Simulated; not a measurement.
In doubt: one-shot GW on d or f shells is unsure, so the values of those runs are not to be relied on.

GaCuCCl4O (P-1), computed twice by G0W0.

```
Ga Cu C Cl O
1.0
     6.87690    0.00000    0.00000
     0.52223    6.99604    0.00000
     3.07419    1.14491    8.12192
Ga Cu C Cl O
2 2 2 8 2
Direct
  0.20817 0.75741 0.76432
  0.79183 0.24259 0.23568
  0.02275 0.73380 0.22036
  0.97725 0.26620 0.77964
  0.28272 0.77573 0.21435
  0.71728 0.22427 0.78565
  0.92106 0.75694 0.98890
  0.07894 0.24306 0.01110
  0.78522 0.95659 0.38737
  0.21478 0.04341 0.61263
  0.84240 0.45601 0.38200
  0.15760 0.54399 0.61800
  0.48765 0.69319 0.82196
  0.51235 0.30681 0.17804
  0.43969 0.81154 0.21842
  0.56031 0.18846 0.78158
```

Geometry: measured cell, ions relaxed with PBE. The runs that relaxed it are not among those shown.

The first (start PBE, 2×2×2 mesh, 412 empty bands, screening to 60 eV, plasmon pole, PAW set soft_1 files; 1 × NVIDIA H100 80GB HBM3 (shared by 6 runs) with 2 threads of AMD EPYC 7R13 (Zen 3), shared host) gave, on its mesh: starting gap 3.15 eV, G0W0 gap 6.06 eV, RPA ε∞ (mean) 2.74, 25 s.

**Question.** The second changes start from PBE to LDA and frequency model from plasmon pole to contour deformation. What does it give?

It gave: starting gap 3.05 eV, G0W0 gap 5.83 eV, RPA ε∞ (mean) 2.86, 31 s. The G0W0 gap moves by −0.22 eV, −0.11 eV from the start and −0.12 eV from the correction. Σc changes by −0.16 eV at the valence top and −0.13 eV at the conduction bottom, and Σx − Vxc between them by −0.14 eV.

Limits: not at the basis limit; d shell near the gap, gap tends to lie low; no spin-orbit coupling; coarse k mesh.

[Paths, hosts, dates, memory and timing lines, banners, echoed tables and standing remarks are left out of the program output.]

[Logs are printed without paths, hosts, clocks, repeated set-up lines and the standing remarks that a program may print on its own settings, such as how far it seeks lower states.]

[Runs of the session that timed out or met a known fault of the program may be left out.]

[Cells called generated may have been cut or substituted from an entry of the Crystallography Open Database or the Materials Project.]

[Hosts, paths, dates, database ids (printed as entryN), source tags and the programs' standing remarks are cut or masked in the printed files.]
